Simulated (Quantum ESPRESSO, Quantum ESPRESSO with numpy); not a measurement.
## GaN: strain of the first free axis against imposed strain, fitted and tested on a withheld row

System: GaN, 1 Ga and 1 N in the cell. From the study “GaN under biaxial strain, [111] free”.

Method: DFT PBE, scalar-relativistic, plane waves, PseudoDojo norm-conserving pseudopotentials, table sr-pbe-0.4.1-standard (Quantum ESPRESSO 7.5). Settings shared by all rows: cutoff 84 Ry, 8×8×8 k-mesh. Under compression the gap changes by +58 meV for each per cent of compression (line through 5 points, worst residual 4 meV). Under tension the gap changes by -161 meV for each per cent of tension (line through 5 points, worst residual 0 meV). The strain splits the valence top: the next level lies 93 meV below it at -1 % and 80 meV below it at +1 %. Without spin–orbit coupling, spacings that are not well above its splitting, and the hole masses, are not those of the real crystal. Semilocal functionals usually give gaps that are too small, and light masses that are too light along with them. Spin–orbit coupling is left out, which can shift and split bands of the heavier elements.

In-plane strain imposed, axis [111] free.

Results; the value marked ? is withheld:

```
imposed strain  strain of the first free axis
         -0.02                        0.00871
        -0.015                        0.00649
         -0.01                        0.00429
        -0.005                        0.00215
             0                        0.00000
         0.005                       -0.00203
          0.01                       -0.00408
         0.015                       -0.00610
          0.02                              ?
```

**Question.** Fit the rows given and predict the strain of the first free axis at imposed strain = 0.02.

**Law.** Within linear elasticity a free axis answers in proportion to the imposed strain x; a constant takes up the residual stress of the start and a quadratic term the anharmonic part. In symbols, η = c0 + c1 x + c2 x².

**Fit.** Least squares on 8 rows gives c0 = 2.7679e-5, c1 = -0.419179 and c2 = 0.75.

```
imposed strain  computed        fit  computed − fit
         -0.02   0.00871   0.008711       -0.000001
        -0.015   0.00649   0.006484        0.000006
         -0.01   0.00429   0.004294       -0.000004
        -0.005   0.00215   0.002142        0.000008
             0   0.00000   0.000028       -0.000028
         0.005  -0.00203  -0.002049        0.000019
          0.01  -0.00408  -0.004089        0.000009
         0.015  -0.00610  -0.006091       -0.000009
```

The ratio is c1 = -0.419.

**Prediction.** At imposed strain = 0.02 the law predicts -0.008056. The computed value is -0.00802, 0.000036 above the prediction (0.4 % of it). The row lies beyond the fitted rows, so this is an extrapolation. The miss is 2.7 times the rms residual of the fit, 0.000013.

Wall times in the study that this comes from, which may hold more runs than are used here (Quantum ESPRESSO's pw.x, PBE, GaN, 2 atoms, cutoff 84 Ry), all on 4 MPI ranks of Arm Neoverse V2, shared host:

| run | k-mesh | dense mesh | runs | wall time |
| --- | --- | --- | --- | --- |
| SCF | 8×8×8 | – | 3 | 3.4 to 4.8 s each |
| cell relaxation | 8×8×8 | – | 1 | 16 s |
| states at fixed density | 16×16×16 | 16×16×16 | 1 | 9.6 s |
| bands at fixed density | – | – | 18 | 4 to 8.9 s each |
| relaxation of atoms | 8×8×8 | – | 18 | 17 to 20 s each |
| states at fixed density | 12×12×12 | 12×12×12 | 8 | 12 to 13 s each |

Each time is that of one step. Some steps read the files of earlier runs, which need not all be listed here.

[Launcher and loader lines and one remark on files are left out of these logs.]

[Logs are printed without paths, hosts, clocks, repeated set-up lines and the standing remarks that a program may print on its own settings, such as how far it seeks lower states.]

[Hosts, paths, dates, database ids (printed as entryN), source tags and the programs' standing remarks are cut or masked in the printed files.]
